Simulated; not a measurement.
# Optical spectrum of NiH2S2 (model structure), level by level

Aim: to see which settings the spectrum of NiH2S2 (model structure) depends on, and what each costs. The structure is a model built here, which may or may not match a known phase.

Main program and level: unnamed code; DFT, PBE+U, plane-wave PAW, default files, scalar-relativistic, independent-particle optical response without local fields.

## Step 1: Starting point

The cell holds 5 atoms: 1 Ni, 2 S and 2 H. Its edges and angles: a = 3.842 Å, b = 3.838 Å, c = 33.516 Å, α = 90.0°, β = 90.0°, γ = 60.0°. All O replaced by S in a single layer of NiH2O2. Vacuum lies along c. The height across the vacuum is the one that the program set for its solve, not the one typed.

## Step 2: Relaxation

The structure was built or cut out here, so it is relaxed before any spectrum is computed.

This step: DFT, PBE+U, plane-wave PAW, default files, scalar-relativistic, relaxation.

File input.yaml:

```yaml
crystal:
  lattice:
    - [3.84171174, 0.0, 0.0]
    - [1.91683525, 3.32524001, 0.0]
    - [0.0, 0.0, 19.97958567]
  atoms:
    - { symbol: Ni, position: [0.66766804, 0.66640005, 0.49999376], spin: 1.0 }
    - { symbol: S, position: [0.0, 0.0, 0.43752231] }
    - { symbol: S, position: [0.33386104, 0.33463996, 0.56244883] }
    - { symbol: H, position: [0.00499622, 0.99027382, 0.37842345] }
    - { symbol: H, position: [0.33617857, 0.33759245, 0.62157655] }
  periodic: [true, true, false]
magnetization:
  spin_polarized: true
kpoints:
  mp_grid: { grid: [8, 8, 1] }
scf:
  occupations: { method: fermi_dirac, width: 0.05 }
hamiltonian:
  xc: pbe
  pseudopotentials: { kind: paw }
  hubbard: [{ species: Ni, l: d, u_eff: 6.2 }]
output:
  forces: true
  stress: true
relax:
  f_tol: 0.02
  max_steps: 50
  cell: {}
```

On the command line:

```console
> dft run input.yaml --threads 4 --pin off --max-ram 8192MiB --backend cpu --events-out ev --progress --plain --runs-dir out
```

Numbers of over 12 decimals in the logs are rounded to 6 here.

Log:

```text
[...]
cell:  # Å, volume = 415.6169 Å³
    - [3.784373, 0.00228776, 0]
    - [1.890206, 3.277902, 0]
    - [0, 0, 33.516196]
  atoms:
    - { symbol: Ni, position: [0.668653, 0.665678, 0.298054] }
    - { symbol: S, position: [0.00192218, -0.000890443, 0.263298] }
    - { symbol: S, position: [0.335310, 0.332313, 0.332811] }
    - { symbol: H, position: [0.00147914, 0.999908, 0.222909] }
    - { symbol: H, position: [0.335340, 0.331899, 0.373200] }
[key lines of the parts left out:]
SCF converged after 9 iterations
Magnetization: 2.0000 μB (17.0000 up, 15.0000 down)
Free energy (F): -7674.448416 eV
Fermi energy:    -3.269820 eV
P = ½ c Tr σ = -0.0189 N/m
```

Elapsed: 2 min, on 4 threads of Intel Xeon Platinum 8488C (Sapphire Rapids), shared host; peak memory 1.3 GiB.

With the open boundary the program solves in a cell lengthened to 33.5 Å along the normal; volumes below are of that cell.

The steps of the relaxation:

| step | energy less that of the first step (eV) | largest force component (eV/Å) | volume (Å³) |
| --- | --- | --- | --- |
| 1 | 0.0000 | 7.3372 | 428.16 |
| 2 | -0.8098 | 2.6251 | 431.93 |
| 3 | -1.0308 | 0.7236 | 421.51 |
| 4 | -1.0526 | 0.3514 | 419.57 |
| 5 | -1.0615 | 0.0063 | 416.52 |
| 6 | -1.0618 | 0.0031 | 415.62 |
| 7* | -1.0607 | 0.0036 | 415.62 |
| 7* | -1.0607 | 0.0036 | 415.62 |

Relaxation steps marked * repeat the geometry before them on a plane-wave basis chosen anew for their cell, so energy and pressure can jump there.

| cell as run | before | after | change |
| --- | --- | --- | --- |
| a (Å) | 3.842 | 3.784 | -1.5 % |
| b (Å) | 3.838 | 3.784 | -1.4 % |
| γ (°) | 60.04 | 60.00 | -0.1 % |

The atoms that moved most (Å, along periodic axes as changes of fractional coordinates times the final cell, across vacuum about the mean position):

| atom | dx | dy | dz | length |
| --- | --- | --- | --- | --- |
| H4 | 0.005 | 0.032 | -0.090 | 0.095 |
| H5 | -0.014 | -0.019 | 0.089 | 0.092 |
| S2 | 0.006 | -0.003 | 0.083 | 0.083 |
| S3 | 0.001 | -0.008 | -0.083 | 0.083 |

The relaxed structure:

```xyz
5
Lattice="3.7844 0.0023 0.0000 1.8902 3.2779 0.0000 0.0000 0.0000 33.5162" Properties=species:S:1:pos:R:3
Ni    3.7887    2.1836    9.9896
S     0.0056   -0.0029    8.8248
S     1.8971    1.0901   11.1545
H     1.8956    3.2776    7.4711
H     1.8964    1.0887   12.5082
```

The relaxation ends with a largest force component of 0.0036 eV/Å.

## Step 3: Spectrum

The spectrum is a sum over vertical transitions between filled and empty bands at the fixed density, so many empty bands are needed.

This step: DFT, PBE+U, plane-wave PAW, default files, scalar-relativistic, independent-particle optical response without local fields.

File input.yaml:

```yaml
crystal:
  lattice:
    - [3.7843731441, 0.0022877578, 0.0]
    - [1.8902061573, 3.277901686, 0.0]
    - [0.0, 0.0, 33.5161963848]
  atoms:
    - { symbol: Ni, position: [0.6686528248, 0.6656775487, 0.2980543454], spin: 1.0 }
    - { symbol: S, position: [0.0019221809, -0.0008904431, 0.2632983336] }
    - { symbol: S, position: [0.3353101474, 0.3323126031, 0.3328106892] }
    - { symbol: H, position: [0.0014791383, 0.999907541, 0.2229093198] }
    - { symbol: H, position: [0.3353395785, 0.3318990303, 0.3731997259] }
  periodic: [true, true, false]
magnetization:
  spin_polarized: true
kpoints:
  mp_grid: { grid: [8, 8, 1] }
scf:
  occupations: { method: gaussian, width: 0.02 }
hamiltonian:
  xc: pbe
  pseudopotentials: { kind: paw }
  hubbard: [{ species: Ni, l: d, u_eff: 6.2 }]
output:
  optics:
    e_range: [0, 12]
    de: 0.05
    sigma: 0.1
    nscf_kmesh: { grid: [12, 12, 1] }
    bands: { spectra_wanted_up_to: 12 }
```

Log:

```text
[...]
Crystal: 5 atoms, lattice volume = 415.617 Å³
Basis set: ecut = 420 eV, 8165 PW (Γ)
Bands: 22, of which v1, the nominal top of the filled ones, is band 16 counted from 1 (15 counted from 0)
[...]
k-points: 34 of 64 (time reversal used)
[...]
SCF 1 converged in 29 iterations: F = -7674.448428 eV  dr2 = 4.38e-12
[...]
SCF converged after 29 iterations
Magnetization: 2.0000 μB (17.0000 up, 15.0000 down)
[...]
Free energy (F): -7674.448428 eV
[...]
Fermi energy:    -3.260671 eV
[...]
(head of the table of spectra)
# eps_inf(xx yy zz) = 1.775368 1.775609 1.696401
# eps_inf_bands = all
# eps_inf_summed_bands(xx yy zz) = 1.761130 1.761374 1.683849
# eps_inf_completed(xx yy zz) = 1.775368 1.775609 1.696401
# k_sum = mesh_cells
# eps2_relative_error = 0.0010
# eps_inf_relative_error = 0.0043
# f_sum_n_eff(xx yy zz) = 15.191609 15.191632 15.765990 of n_electrons = 32.000000
# f_sum_n_eff_momentum_only(xx yy zz) = 16.371717 16.372255 17.393785
# n_bands = 69
# n_bands_set_by = photon_energy
# valid_up_to_ev = 16.302669
# evaluated_top_ev = 124.400000
# all_electron_strengths = true
# band_completion = completed
# lanczos_steps = 8
# wanted_up_to_ev = 12.000000
# change_inside_cells = 0.0004 (estimated)
```

It took 4.3 min on 4 threads; peak memory 3.9 GiB; 14 min of CPU time.

Read-outs, printed or worked out from the files:

- magnetization: 2 μB
- absolute magnetization: 2.063 μB
- site moments: 1.599, 0.03504, 0.03504, 0.003680, 0.003680 μB
- static polarisability along x: 2.068 Å
- onset (0.5 % absorbance, or the direct gap if higher): 2.728 eV
- strongest absorbance peak: 6.908 eV
- peak absorbance: 17.19 %
- least direct gap on the mesh: 2.728 eV
- bands summed: 69
- spectra valid up to: 16.30 eV
- program's estimate of the k-sum error in Im epsilon: 0.1 %
- electrons in the f-sum: 15.19

The absorbance of the free sheet, E ∥ x or y has structure finer than the step of the table below, so its rows give means over 0.5 eV, whole bins alone (the curve runs from 0 to 12 eV). Peaks (eV: height): 4.45: 8.42, 6.90: 17.2, 8.45: 12.0.

The absorbance of the free sheet, E ∥ x or y by photon energy; means over each step:

| photon energy (eV) | absorbance of the free sheet, E ∥ x or y (%) |
| --- | --- |
| 2.0 | 0 |
| 2.5 | 0.322 |
| 3.0 | 2.79 |
| 3.5 | 3.50 |
| 4.0 | 6.17 |
| 4.5 | 6.30 |
| 5.0 | 2.55 |
| 5.5 | 1.89 |
| 6.0 | 5.90 |
| 6.5 | 12.5 |
| 7.0 | 14.6 |
| 7.5 | 10.4 |
| 8.0 | 10.2 |
| 8.5 | 11.4 |
| 9.0 | 10.8 |
| 9.5 | 10.4 |
| 10.0 | 10.2 |
| 10.5 | 9.87 |
| 11.0 | 8.69 |
| 11.5 | 8.08 |

## Step 4: Functional LDA

The cell stays as it is, so only the potential changes with the functional.

This step: DFT, LDA+U, plane-wave PAW, default files, scalar-relativistic, independent-particle optical response without local fields.

input.yaml, as its differences from that of step 3:

```diff
@@ -19,3 +19,3 @@
 hamiltonian:
-  xc: pbe
+  xc: lda
   pseudopotentials: { kind: paw }
```

Log:

```text
[...]
Crystal: 5 atoms, lattice volume = 415.617 Å³
Basis set: ecut = 420 eV, 8165 PW (Γ)
Bands: 22, of which v1, the nominal top of the filled ones, is band 16 counted from 1 (15 counted from 0)
[...]
k-points: 34 of 64 (time reversal used)
[...]
SCF 1 converged in 26 iterations: F = -7541.831820 eV  dr2 = 1.57e-12
[...]
SCF converged after 26 iterations
Magnetization: 2.0000 μB (17.0000 up, 15.0000 down)
[...]
Free energy (F): -7541.831820 eV
[...]
Fermi energy:    -3.603620 eV
[...]
(head of the table of spectra)
# eps_inf(xx yy zz) = 1.894900 1.895204 1.746308
# eps_inf_bands = all
# eps_inf_summed_bands(xx yy zz) = 1.880518 1.880824 1.733491
# eps_inf_completed(xx yy zz) = 1.894900 1.895204 1.746308
# k_sum = mesh_cells
# eps2_relative_error = 0.0009
# eps_inf_relative_error = 0.0042
# f_sum_n_eff(xx yy zz) = 15.158139 15.158077 15.697119 of n_electrons = 32.000000
# f_sum_n_eff_momentum_only(xx yy zz) = 16.450416 16.450716 17.431098
# n_bands = 69
# n_bands_set_by = photon_energy
# valid_up_to_ev = 16.335388
# evaluated_top_ev = 123.200000
# all_electron_strengths = true
# band_completion = completed
# lanczos_steps = 8
# wanted_up_to_ev = 12.000000
# change_inside_cells = 0.0003 (estimated)
```

It took 4.3 min on 4 threads; peak memory 4 GiB; 14 min of CPU time.

This step gave:

| Property | Result |
| --- | --- |
| absolute magnetization | 2.042 μB |
| site moments | 1.513, 0.04220, 0.04220, 0.004834, 0.004834 μB |
| static polarisability along x | 2.387 Å |
| onset (0.5 % absorbance, or the direct gap if higher) | 2.286 eV |
| strongest absorbance peak | 6.726 eV |
| peak absorbance | 15.03 % |
| least direct gap on the mesh | 2.286 eV |
| spectra valid up to | 16.34 eV |
| program's estimate of the k-sum error in Im epsilon | 0.09 % |
| electrons in the f-sum | 15.16 |

The runs together. Absorbance of the free sheet against photon energy; read off at these points:

| photon energy (eV) | base run (%) | functional LDA (%) |
| --- | --- | --- |
| 2.000 | 0 | 1.0e-4 |
| 2.250 | 0 | 1.31 |
| 2.500 | 0.00286 | 2.77 |
| 2.750 | 2.21 | 2.83 |
| 3.000 | 2.82 | 2.96 |
| 3.250 | 3.08 | 3.74 |
| 3.500 | 3.40 | 6.64 |
| 3.750 | 4.68 | 7.06 |
| 3.950 | 5.31 | 9.64 |
| 4.000 | 5.84 | 9.24 |
| 4.250 | 6.35 | 4.10 |
| 4.500 | 7.59 | 3.27 |
| 4.750 | 3.58 | 2.64 |
| 5.000 | 2.55 | 1.61 |
| 5.250 | 1.55 | 1.39 |
| 5.500 | 1.62 | 1.99 |
| 5.750 | 2.91 | 4.06 |
| 6.000 | 5.70 | 8.04 |
| 6.250 | 10.4 | 13.3 |
| 6.400 | 13.5 | 12.3 |
| 6.500 | 13.0 | 11.6 |
| 6.750 | 13.4 | 15.0 |
| 6.900 | 17.2 | 14.0 |
| 7.000 | 15.6 | 12.9 |
| 7.250 | 11.7 | 11.6 |
| 7.500 | 10.4 | 10.3 |
| 7.750 | 9.87 | 9.70 |
| 8.000 | 9.98 | 9.96 |
| 8.250 | 11.0 | 10.9 |
| 8.450 | 12.0 | 11.9 |
| 8.500 | 11.9 | 12.1 |
| 8.750 | 11.2 | 10.9 |
| 9.000 | 10.5 | 10.6 |
| 9.250 | 10.8 | 10.2 |
| 9.500 | 10.5 | 9.72 |
| 9.750 | 9.79 | 10.4 |
| 10.000 | 10.9 | 10.1 |
| 10.050 | 11.2 | 10.2 |
| 10.250 | 9.47 | 10.1 |
| 10.400 | 10.9 | 10.4 |
| 10.500 | 10.4 | 9.76 |
| 10.750 | 8.61 | 9.01 |
| 11.000 | 8.64 | 8.60 |
| 11.250 | 8.30 | 8.98 |
| 11.500 | 8.67 | 7.00 |
| 11.750 | 7.10 | 6.78 |
| 12.000 | 6.83 | 6.59 |

The static polarisability goes from 2.07 to 2.39 Å, the least direct gap goes from 2.73 to 2.29 eV, the onset goes from 2.73 to 2.29 eV and the strongest peak goes from 6.91 to 6.73 eV, at about the same cost.

## Step 5: One more variant

In this try the input is made faulty on purpose, to show what that does.

This step: DFT, PBE+U, plane-wave PAW, default files, scalar-relativistic, independent-particle optical response without local fields.

input.yaml, as its differences from that of step 4:

```diff
@@ -18,4 +18,5 @@
   occupations: { method: gaussian, width: 0.02 }
+  max_iter: 60
 hamiltonian:
-  xc: lda
+  xc: pbe
   pseudopotentials: { kind: paw }
@@ -24,3 +25,3 @@
   optics:
-    e_range: [0, 12]
+    e_range: [10, 10]
     de: 0.05
```

Log:

```text
Error: invalid value for `output.optics.e_range`: [10, 10] eV must be finite with min < max
```

Wall time 0.07 s (4 threads); peak memory 0.11 GiB.

The run ended with an error.

The program's message: “Error: invalid value for `output.optics.e_range`: [10, 10] eV must be finite with min < max”

The change that led to it: output.optics.e_range = [10, 10].

The base run's input doesn't have this fault.

## Step 6: Scissors of 1.5 eV

The gap is opened by hand; the transitions move up and the static response falls.

input.yaml, as its differences from that of step 5:

```diff
@@ -18,3 +18,2 @@
   occupations: { method: gaussian, width: 0.02 }
-  max_iter: 60
 hamiltonian:
@@ -25,5 +24,6 @@
   optics:
-    e_range: [10, 10]
+    e_range: [0, 12]
     de: 0.05
     sigma: 0.1
+    scissors: 1.5
     nscf_kmesh: { grid: [12, 12, 1] }
```

Log:

```text
[...]
Crystal: 5 atoms, lattice volume = 415.617 Å³
Basis set: ecut = 420 eV, 8165 PW (Γ)
Bands: 22, of which v1, the nominal top of the filled ones, is band 16 counted from 1 (15 counted from 0)
[...]
k-points: 34 of 64 (time reversal used)
[...]
SCF 1 converged in 29 iterations: F = -7674.448428 eV  dr2 = 4.38e-12
[...]
SCF converged after 29 iterations
Magnetization: 2.0000 μB (17.0000 up, 15.0000 down)
[...]
Free energy (F): -7674.448428 eV
[...]
Fermi energy:    -3.260671 eV
[...]
(head of the table of spectra)
# eps_inf(xx yy zz) = 1.621047 1.621221 1.578585
# eps_inf_bands = all
# eps_inf_summed_bands(xx yy zz) = 1.604347 1.604526 1.564639
# eps_inf_completed(xx yy zz) = 1.621047 1.621221 1.578585
# k_sum = mesh_cells
# eps2_relative_error = 0.0010
# eps_inf_relative_error = 0.0050
# f_sum_n_eff(xx yy zz) = 14.765766 14.765800 15.467071 of n_electrons = 32.000000
# f_sum_n_eff_momentum_only(xx yy zz) = 15.770955 15.768763 17.067669
# n_bands = 59
# n_bands_set_by = photon_energy
# valid_up_to_ev = 16.212184
# evaluated_top_ev = 124.950000
# all_electron_strengths = true
# band_completion = completed
# lanczos_steps = 8
# wanted_up_to_ev = 12.000000
# change_inside_cells = 0.0005 (estimated)
```

Run time: 3.4 min. Hardware: 4 threads; peak memory 3.8 GiB; 12 min of CPU time.

Read-outs, printed or worked out from the files:

| Property | Result |
| --- | --- |
| absolute magnetization | 2.063 μB |
| site moments | 1.599, 0.03504, 0.03504, 0.003680, 0.003680 μB |
| static polarisability along x | 1.656 Å |
| onset (0.5 % absorbance, or the direct gap if higher) | 4.228 eV |
| strongest absorbance peak | 8.407 eV |
| peak absorbance | 20.09 % |
| least direct gap on the mesh | 4.228 eV |
| bands summed | 59 |
| spectra valid up to | 16.21 eV |
| program's estimate of the k-sum error in Im epsilon | 0.1 % |
| electrons in the f-sum | 14.77 |

The runs together. Table of absorbance of the free sheet by photon energy; read off at these points:

| photon energy (eV) | base run (%) | scissors of 1.5 eV (%) |
| --- | --- | --- |
| 2.250 | 0 | 0 |
| 2.500 | 0.00286 | 0 |
| 2.750 | 2.21 | 0 |
| 3.000 | 2.82 | 0 |
| 3.250 | 3.08 | 0 |
| 3.500 | 3.40 | 0 |
| 3.750 | 4.68 | 0 |
| 4.000 | 5.84 | 0.00457 |
| 4.250 | 6.35 | 3.37 |
| 4.500 | 7.59 | 4.16 |
| 4.750 | 3.58 | 4.44 |
| 5.000 | 2.55 | 4.78 |
| 5.250 | 1.55 | 6.43 |
| 5.500 | 1.62 | 7.85 |
| 5.750 | 2.91 | 8.39 |
| 5.950 | 4.80 | 10.9 |
| 6.000 | 5.70 | 9.86 |
| 6.250 | 10.4 | 4.66 |
| 6.400 | 13.5 | 4.08 |
| 6.500 | 13.0 | 3.29 |
| 6.750 | 13.4 | 1.99 |
| 6.900 | 17.2 | 1.90 |
| 7.000 | 15.6 | 2.05 |
| 7.250 | 11.7 | 3.63 |
| 7.500 | 10.4 | 7.01 |
| 7.750 | 9.87 | 12.5 |
| 8.000 | 9.98 | 15.5 |
| 8.250 | 11.0 | 15.9 |
| 8.400 | 11.7 | 20.1 |
| 8.450 | 12.0 | 19.6 |
| 8.500 | 11.9 | 18.3 |
| 8.750 | 11.2 | 13.8 |
| 9.000 | 10.5 | 12.2 |
| 9.250 | 10.8 | 11.6 |
| 9.500 | 10.5 | 11.6 |
| 9.750 | 9.79 | 12.8 |
| 10.000 | 10.9 | 13.7 |
| 10.050 | 11.2 | 13.2 |
| 10.250 | 9.47 | 12.9 |
| 10.400 | 10.9 | 13.0 |
| 10.500 | 10.4 | 12.0 |
| 10.750 | 8.61 | 12.3 |
| 11.000 | 8.64 | 12.0 |
| 11.250 | 8.30 | 11.1 |
| 11.500 | 8.67 | 12.3 |
| 11.750 | 7.10 | 10.7 |
| 12.000 | 6.83 | 11.7 |

The static polarisability goes from 2.07 to 1.66 Å, the least direct gap goes from 2.73 to 4.23 eV, the onset goes from 2.73 to 4.23 eV and the strongest peak goes from 6.91 to 8.41 eV, in 80 % of the base run's time.

## Step 7: Functional PBEsol

Another local or semilocal functional on the same cell shows how much of the result is the choice of functional.

This step: DFT, PBEsol+U, plane-wave PAW, default files, scalar-relativistic, independent-particle optical response without local fields.

input.yaml, as its differences from that of step 6:

```diff
@@ -19,3 +19,3 @@
 hamiltonian:
-  xc: pbe
+  xc: pbesol
   pseudopotentials: { kind: paw }
@@ -27,3 +27,2 @@
     sigma: 0.1
-    scissors: 1.5
     nscf_kmesh: { grid: [12, 12, 1] }
```

Log:

```text
[...]
Crystal: 5 atoms, lattice volume = 415.617 Å³
Basis set: ecut = 420 eV, 8165 PW (Γ)
Bands: 22, of which v1, the nominal top of the filled ones, is band 16 counted from 1 (15 counted from 0)
[...]
k-points: 34 of 64 (time reversal used)
[...]
SCF 1 converged in 29 iterations: F = -7604.703092 eV  dr2 = 9.03e-12
[...]
SCF converged after 29 iterations
Magnetization: 2.0000 μB (17.0000 up, 15.0000 down)
[...]
Free energy (F): -7604.703092 eV
[...]
Fermi energy:    -3.311186 eV
[...]
(head of the table of spectra)
# eps_inf(xx yy zz) = 1.819668 1.819935 1.713133
# eps_inf_bands = all
# eps_inf_summed_bands(xx yy zz) = 1.805369 1.805638 1.700480
# eps_inf_completed(xx yy zz) = 1.819668 1.819935 1.713133
# k_sum = mesh_cells
# eps2_relative_error = 0.0009
# eps_inf_relative_error = 0.0043
# f_sum_n_eff(xx yy zz) = 15.210781 15.210735 15.768583 of n_electrons = 32.000000
# f_sum_n_eff_momentum_only(xx yy zz) = 16.398822 16.399193 17.400694
# n_bands = 69
# n_bands_set_by = photon_energy
# valid_up_to_ev = 16.259484
# evaluated_top_ev = 123.900000
# all_electron_strengths = true
# band_completion = completed
# lanczos_steps = 8
# wanted_up_to_ev = 12.000000
# change_inside_cells = 0.0004 (estimated)
```

Run time: 4.2 min. Hardware: 4 threads; peak memory 4 GiB; 14 min of CPU time.

Numbers from this step:

```
absolute magnetization                                : 2.058 μB
site moments                                          : 1.571, 0.03752, 0.03752, 0.003973, 0.003973 μB
static polarisability along x                         : 2.186 Å
onset (0.5 % absorbance, or the direct gap if higher) : 2.564 eV
strongest absorbance peak                             : 6.818 eV
peak absorbance                                       : 16.63 %
least direct gap on the mesh                          : 2.564 eV
bands summed                                          : 69
spectra valid up to                                   : 16.26 eV
program's estimate of the k-sum error in Im epsilon   : 0.09 %
electrons in the f-sum                                : 15.21
```

(Part 1 of 2 ends here.)

[Logs are printed without paths, hosts, clocks, repeated set-up lines and the standing remarks that a program may print on its own settings, such as how far it seeks lower states.]

[Hosts, paths, dates, database ids (printed as entryN), source tags and the programs' standing remarks are cut or masked in the printed files.]
